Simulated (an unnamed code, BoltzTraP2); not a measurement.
**MgO (Periclase): deformation potentials from strained cells**

Wanted: volume and shear deformation potentials of MgO (Periclase), with elastic constants from the same runs.

Program: the unnamed code. Level of theory: DFT PBEsol, scalar-relativistic, plane waves, PAW. Results are calculated unless marked as measured.

The database entry behind the starting cell differs from later determinations by our own check (about 0.1 % long), so it need not match the best structure at ambient conditions.

### Step 1. Set-up

The structure is cubic, space group Fm-3m (No. 225). The conventional cell has a = 4.217 Å, b = 4.217 Å, c = 4.217 Å, α = 90.00°, β = 90.00°, γ = 90.00°. Nearest to Mg lie 6 O at 2.11 Å. Nearest to O lie 6 Mg at 2.11 Å. Farther neighbours and most contacts between anions are not listed.

### Step 2. Run at the given cell

The cell keeps its given size, so that the results do not carry the functional's error in volume. Symmetry or small forces leave the ions in place.

input.yaml

```yaml
crystal:
  lattice:
    - [0.0, 2.1085, 2.1085]
    - [2.1085, 0.0, 2.1085]
    - [2.1085, 2.1085, 0.0]
  atoms:
    - { symbol: Mg, position: [0.0, 0.0, 0.0] }
    - { symbol: O, position: [0.5, 0.5, 0.5] }
kpoints:
  mp_grid: { grid: [10, 10, 10] }
hamiltonian:
  xc: pbesol
scf:
  occupations: { method: gaussian, width: 0.02 }
output:
  forces: true
  stress: true
  eigenvalues: true
  populations: true
  write_density: true
  write_potential: true
  elf: true
  volumetric_format: npy
```

Launch:

```bash
$ dft run input.yaml --threads 4 --pin off --max-ram 9216MiB --backend cpu --events-out ev --progress --plain --runs-dir out
```

Numbers of over 12 decimals in the logs are rounded to 6 here.

The program printed:

```text
Engine: dft, aarch64-unknown-linux-gnu
Pseudopotentials: kind: paw
Pseudopotential: Mg, paw, valence charge 10, recommended cutoff 420 eV (normal), Mg.paw
Pseudopotential: O, paw, valence charge 6, recommended cutoff 420 eV (normal), O.paw
Functional definition: PBEsol
  exchange = pbesol_x
  correlation = pbesol_c
Crystal: 2 atoms, lattice volume = 18.748 Å³
[...]
k-point 1: bands = [... 4 lower, -9.0960, 7.3079, 7.9021, 7.9021, 13.2047, 22.3480, 23.8624, 23.8624]
  k-point 2: bands = [... 4 lower, -8.7924, 5.9759, 7.7307, 7.7307, 14.3986, 20.8298, 24.3404, 24.3404]
  k-point 46: bands = [... 4 lower, -7.5847, 4.6154, 5.4262, 6.2255, 18.8116, 19.6784, 19.9935, 23.7337]
--- Löwdin populations: 2 sites ---
  site symbol       q [e]
     0     Mg      8.4738
     1      O      7.3745
  spilling = 0.009484 (of n_electrons = 16.000000)
[key lines of the parts left out:]
SCF converged after 6 iterations
Free energy (F): -2475.871378 eV
Fermi energy:    10.270186 eV
P = ⅓ Tr σ = -0.3211 GPa (-3.211 kbar)
```

Wall time 0.42 s (4 threads of Arm Neoverse V2, shared host); peak memory 0.26 GiB.

This step gave:

```yaml
free_energy: -2475.8714 eV
pressure: -0.3211 GPa
energy_per_atom: -1237.9357 eV
volume_per_atom: 9.374 Å³
vbm_k: 0, 0, 0
cbm_k: 0, 0, 0
gap_on_the_ground_state_mesh: 4.600 eV
direct_gap_on_the_ground_state_mesh: 4.600 eV
```

At this level the gap is 4.60 eV on the k-mesh of the self-consistent run, which can miss the band edges.

### Step 3. Curvature at the band edges

The curvature is taken from levels at small steps around each extremum, in 13 directions and at two step lengths.

input.yaml, the sections that differ from step 2:

```yaml
scf:
  occupations: { method: gaussian, width: 0.01 }
  n_extra_bands: 8
output:
  eigenvalues: true
  eigenstates:
    kpoints:
      - [0.0, 0.0, 0.0]
      - [0.0, 0.002684626, 0.002684626]
      - [0.002684626, 0.0, 0.002684626]
      - [0.002684626, 0.002684626, 0.0]
      - [0.001898317, 0.001898317, 0.003796634]
      - [-0.001898317, 0.001898317, 0.0]
      - [0.001898317, 0.003796634, 0.001898317]
      - [-0.001898317, 0.0, 0.001898317]
      [... 98 more points cut here ...]
checkpoint:
  read: start.run
  write: ck
  compress: false
  write_wavefunctions: false
  write_every: 100000
# crystal, kpoints, hamiltonian: as in step 2
```

The program printed:

```text
Warning: checkpoint.read: basis.xc_grid differs: saved 2, current 1 (points along each axis for each point of the dense box; where the key is left out runs that use forces, runs that use the stress, dielectric runs by a finite field, finite-displacement phonons, runs of phonons.displacement_patterns under a GGA or a meta-GGA, phonons by method: dfpt, dielectric runs by the response, runs on support functions, runs on [...]
[...]
--- Band table (eV; the first three rows and the last of 47) ---
  k-point 0: bands = [... 4 lower, -9.2065, 7.9701, 7.9701, 7.9701, 12.5703, 23.6252, 23.6252, 23.6252, ... 4 higher]
  k-point 1: bands = [... 4 lower, -9.0959, 7.3079, 7.9021, 7.9021, 13.2048, 22.3481, 23.8625, 23.8625, ... 4 higher]
  k-point 2: bands = [... 4 lower, -8.7923, 5.9759, 7.7307, 7.7307, 14.3987, 20.8299, 24.3405, 24.3405, ... 4 higher]
  k-point 46: bands = [... 4 lower, -7.5846, 4.6155, 5.4262, 6.2255, 18.8116, 19.6784, 19.9936, 23.7338, ... 4 higher]
[key lines of the parts left out:]
SCF converged after 6 iterations
Free energy (F): -2475.871403 eV
Fermi energy:    10.270201 eV
```

The job ended after 0.66 s (4 threads; peak memory 0.25 GiB; 2 s of CPU time).

This step gave:

```yaml
gap: 4.600 eV
least_direct_gap_at_the_extrema: 4.600 eV
```

Principal masses from central differences at 0.008 and 0.03 1/Å; none where several bands meet, where no mass tensor could be fitted or where the gap at the point is too small for a parabola. Band extrema:

| band | point | k1 | k2 | k3 | valleys in the zone | degeneracy | E - E_VBM (eV) | direct gap there (eV) | m1 (m_e) | m2 (m_e) | m3 (m_e) | DOS mass of one valley (m_e) | conductivity mass (m_e) | non-parabolicity (1/eV) |
| --- | --- | --- | --- | --- | --- | --- | --- | --- | --- | --- | --- | --- | --- | --- |
| conduction | Γ | 0 | 0 | 0 | 1 | 1 | 4.6 | 4.6 | 0.34 | 0.34 | 0.34 | 0.34 | 0.34 | - |
| valence | Γ | 0 | 0 | 0 | 1 | 3 | 0 | 4.6 | - | - | - | - | - | - |

The refined gap is 4.600 eV, within a few meV of the value on the ground-state mesh. The valence top is threefold here, which spin–orbit coupling would split.

### Step 4. Strained cell: uniform, +0.5 %

Uniform scaling of the cell gives the volume potentials and the stiffness against it.

The cell differs from the one that the last finished run ended in (a 2.982 → 2.997 Å, b 2.982 → 2.997 Å, c 2.982 → 2.997 Å).

input.yaml

```yaml
crystal:
  lattice:
    - [0.0, 2.1190425, 2.1190425]
    - [2.1190425, 0.0, 2.1190425]
    - [2.1190425, 2.1190425, 0.0]
  atoms:
    - { symbol: Mg, position: [0.0, 0.0, 0.0] }
    - { symbol: O, position: [0.5, 0.5, 0.5] }
kpoints:
  mp_grid: { grid: [8, 8, 8] }
hamiltonian:
  xc: pbesol
scf:
  occupations: { method: gaussian, width: 0.01 }
  n_extra_bands: 8
output:
  forces: true
  stress: true
  eigenvalues: true
  eigenstates: { kpoints: [[0.0, 0.0, 0.0], [0.0, 0.0, 0.0]] }
  write_potential: true
  volumetric_format: npy
```

The program printed:

```text
[...]
Crystal: 2 atoms, lattice volume = 19.030 Å³
Basis set: ecut = 420 eV, 339 PW (Γ), exchange–correlation on 48×48×48 points (8 copies of the dense FFT grid, shifted against one another)
Bands: 16, of which v1, the nominal top of the filled ones, is band 8 counted from 1 (7 counted from 0)
Symmetry: 48 space group operations
[...]
k-points: 29 of 512
[...]
k-point 0: bands = [... 4 lower, -9.3142, 7.7867, 7.7867, 7.7867, 12.2449, 23.3578, 23.3578, 23.3578, ... 4 higher]
  k-point 1: bands = [... 4 lower, -9.1481, 6.8236, 7.6855, 7.6855, 13.1678, 21.6525, 23.7036, 23.7036, ... 4 higher]
  k-point 2: bands = [... 4 lower, -8.7177, 5.1302, 7.4540, 7.4540, 14.6109, 20.0937, 24.1628, 24.1628, ... 4 higher]
  k-point 28: bands = [... 4 lower, -7.7321, 4.8622, 4.8622, 6.0297, 19.1703, 19.1703, 19.6426, 22.9475, ... 4 higher]
[key lines of the parts left out:]
SCF converged after 6 iterations
Free energy (F): -2475.868621 eV
Fermi energy:    10.015832 eV
P = ⅓ Tr σ = -2.5854 GPa (-25.854 kbar)
```

Elapsed: 0.43 s, on 4 threads; peak memory 0.25 GiB.

From the run's Fermi level; bands 1 to 8 are filled. Levels at the listed points:

| k1 | k2 | k3 | band 6 (eV) | band 7 (eV) | band 8 (eV) | band 9 (eV) | band 10 (eV) | band 11 (eV) |
| --- | --- | --- | --- | --- | --- | --- | --- | --- |
| 0 | 0 | 0 | -2.229 | -2.229 | -2.229 | 2.229 | 13.34 | 13.34 |
| 0 | 0 | 0 | -2.229 | -2.229 | -2.229 | 2.229 | 13.34 | 13.34 |

The pressure is -2.59 GPa.

The run ends at a pressure of -2.59 GPa.

### Step 5. Strained cell: uniform, -0.5 %

The opposite sign, so that central differences cancel the even orders.

The cell differs from the one that the last finished run ended in (a 2.997 → 2.967 Å, b 2.997 → 2.967 Å, c 2.997 → 2.967 Å).

Edit input.yaml of step 4 so:

```diff
@@ -2,5 +2,5 @@
   lattice:
-    - [0.0, 2.1190425, 2.1190425]
-    - [2.1190425, 0.0, 2.1190425]
-    - [2.1190425, 2.1190425, 0.0]
+    - [0.0, 2.0979575, 2.0979575]
+    - [2.0979575, 0.0, 2.0979575]
+    - [2.0979575, 2.0979575, 0.0]
   atoms:
```

The program printed:

```text
[...]
Crystal: 2 atoms, lattice volume = 18.468 Å³
Basis set: ecut = 420 eV, 339 PW (Γ), exchange–correlation on 40×40×40 points (8 copies of the dense FFT grid, shifted against one another)
Bands: 16, of which v1, the nominal top of the filled ones, is band 8 counted from 1 (7 counted from 0)
Symmetry: 48 space group operations
[...]
k-points: 29 of 512
[...]
k-point 0: bands = [... 4 lower, -9.0967, 8.1574, 8.1574, 8.1574, 12.9029, 23.8965, 23.8965, 23.8965, ... 4 higher]
  k-point 1: bands = [... 4 lower, -8.9213, 7.1846, 8.0514, 8.0514, 13.8218, 22.1810, 24.2603, 24.2603, ... 4 higher]
  k-point 2: bands = [... 4 lower, -8.4656, 5.4448, 7.8072, 7.8072, 15.2516, 20.6535, 24.7779, 24.7779, ... 4 higher]
  k-point 28: bands = [... 4 lower, -7.4212, 5.1401, 5.1401, 6.3461, 19.7431, 19.7431, 20.3712, 23.7104, ... 4 higher]
[key lines of the parts left out:]
SCF converged after 6 iterations
Free energy (F): -2475.869782 eV
Fermi energy:    10.530155 eV
P = ⅓ Tr σ = 2.0966 GPa (20.966 kbar)
```

Run time: 0.4 s. Hardware: 4 threads; peak memory 0.24 GiB.

From the run's Fermi level; bands 1 to 8 are filled. Levels at the listed points:

| k1 | k2 | k3 | band 6 (eV) | band 7 (eV) | band 8 (eV) | band 9 (eV) | band 10 (eV) | band 11 (eV) |
| --- | --- | --- | --- | --- | --- | --- | --- | --- |
| 0 | 0 | 0 | -2.373 | -2.373 | -2.373 | 2.373 | 13.37 | 13.37 |
| 0 | 0 | 0 | -2.373 | -2.373 | -2.373 | 2.373 | 13.37 | 13.37 |

The pressure is 2.10 GPa.

The run ends at a pressure of 2.10 GPa.

### Step 6. Strained cell: along z, +0.5 %

A stretch along z lowers the symmetry: it can split degenerate edges and shift valleys on the z axis against those on x and y.

The cell differs from the one that the last finished run ended in (a 2.967 → 2.989 Å, b 2.967 → 2.989 Å, c 2.967 → 2.982 Å).

Edit input.yaml of step 5 so:

```diff
@@ -2,5 +2,5 @@
   lattice:
-    - [0.0, 2.0979575, 2.0979575]
-    - [2.0979575, 0.0, 2.0979575]
-    - [2.0979575, 2.0979575, 0.0]
+    - [0.0, 2.1085, 2.1190425]
+    - [2.1085, 0.0, 2.1190425]
+    - [2.1085, 2.1085, 0.0]
   atoms:
```

The program printed:

```text
[...]
Crystal: 2 atoms, lattice volume = 18.842 Å³
Basis set: ecut = 420 eV, 339 PW (Γ), exchange–correlation on 40×40×40 points (8 copies of the dense FFT grid, shifted against one another)
Bands: 16, of which v1, the nominal top of the filled ones, is band 8 counted from 1 (7 counted from 0)
Symmetry: 16 space group operations
[...]
k-points: 59 of 512
[...]
k-point 0: bands = [... 4 lower, -9.2426, 7.9050, 7.9050, 7.9158, 12.4610, 23.5008, 23.5535, 23.5535, ... 4 higher]
  k-point 1: bands = [... 4 lower, -9.0735, 6.9421, 7.8037, 7.8078, 13.3825, 21.8272, 23.8674, 23.9079, ... 4 higher]
  k-point 2: bands = [... 4 lower, -8.6348, 5.2335, 7.5689, 7.5713, 14.8216, 20.2784, 24.3281, 24.4043, ... 4 higher]
  k-point 58: bands = [... 4 lower, -7.7037, 3.8175, 6.5774, 6.5774, 16.8892, 17.6952, 20.7439, 26.6626, ... 4 higher]
[key lines of the parts left out:]
SCF converged after 6 iterations
Free energy (F): -2475.870694 eV
Fermi energy:    10.188413 eV
P = ⅓ Tr σ = -1.0868 GPa (-10.868 kbar)
```

Elapsed: 0.53 s, on 4 threads; peak memory 0.25 GiB; 1.5 s of CPU time.

From the run's Fermi level; bands 1 to 8 are filled. Levels at the listed points:

| k1 | k2 | k3 | band 6 (eV) | band 7 (eV) | band 8 (eV) | band 9 (eV) | band 10 (eV) | band 11 (eV) |
| --- | --- | --- | --- | --- | --- | --- | --- | --- |
| 0 | 0 | 0 | -2.283 | -2.283 | -2.273 | 2.273 | 13.31 | 13.37 |
| 0 | 0 | 0 | -2.283 | -2.283 | -2.273 | 2.273 | 13.31 | 13.37 |

The run ends at a pressure of -1.09 GPa.

### Step 7. Strained cell: along z, -0.5 %

The opposite sign, so that central differences cancel the even orders.

The cell differs from the one that the last finished run ended in (a 2.989 → 2.974 Å, b 2.989 → 2.974 Å, γ 59.8 → 60.2°).

Edit input.yaml of step 6 so:

```diff
@@ -2,4 +2,4 @@
   lattice:
-    - [0.0, 2.1085, 2.1190425]
-    - [2.1085, 0.0, 2.1190425]
+    - [0.0, 2.1085, 2.0979575]
+    - [2.1085, 0.0, 2.0979575]
     - [2.1085, 2.1085, 0.0]
```

The program printed:

```text
[...]
Crystal: 2 atoms, lattice volume = 18.654 Å³
Basis set: ecut = 420 eV, 339 PW (Γ), exchange–correlation on 40×40×40 points (8 copies of the dense FFT grid, shifted against one another)
Bands: 16, of which v1, the nominal top of the filled ones, is band 8 counted from 1 (7 counted from 0)
Symmetry: 16 space group operations
[...]
k-points: 59 of 512
[...]
k-point 0: bands = [... 4 lower, -9.1701, 8.0248, 8.0358, 8.0358, 12.6803, 23.6978, 23.6978, 23.7510, ... 4 higher]
  k-point 1: bands = [... 4 lower, -8.9979, 7.0626, 7.9256, 7.9299, 13.6005, 22.0034, 24.0529, 24.0935, ... 4 higher]
  k-point 2: bands = [... 4 lower, -8.5508, 5.3383, 7.6866, 7.6890, 15.0351, 20.4649, 24.5328, 24.6096, ... 4 higher]
  k-point 58: bands = [... 4 lower, -7.5838, 3.9252, 6.6587, 6.6587, 16.9552, 17.9157, 21.0590, 26.8579, ... 4 higher]
[key lines of the parts left out:]
SCF converged after 6 iterations
Free energy (F): -2475.871042 eV
Fermi energy:    10.358038 eV
P = ⅓ Tr σ = 0.4725 GPa (4.725 kbar)
```

Wall time 0.51 s (4 threads); peak memory 0.26 GiB; 1.4 s of CPU time.

From the run's Fermi level; bands 1 to 8 are filled. Levels at the listed points:

| k1 | k2 | k3 | band 6 (eV) | band 7 (eV) | band 8 (eV) | band 9 (eV) | band 10 (eV) | band 11 (eV) |
| --- | --- | --- | --- | --- | --- | --- | --- | --- |
| 0 | 0 | 0 | -2.333 | -2.322 | -2.322 | 2.322 | 13.34 | 13.34 |
| 0 | 0 | 0 | -2.333 | -2.322 | -2.322 | 2.322 | 13.34 | 13.34 |

The run ends at a pressure of 0.47 GPa.

[end of part 1 of 2]

[Launcher and loader lines and one remark on files are left out of these logs.]

[Logs are printed without paths, hosts, clocks, repeated set-up lines and the standing remarks that a program may print on its own settings, such as how far it seeks lower states.]

[Hosts, paths, dates, database ids (printed as entryN), source tags and the programs' standing remarks are cut or masked in the printed files.]
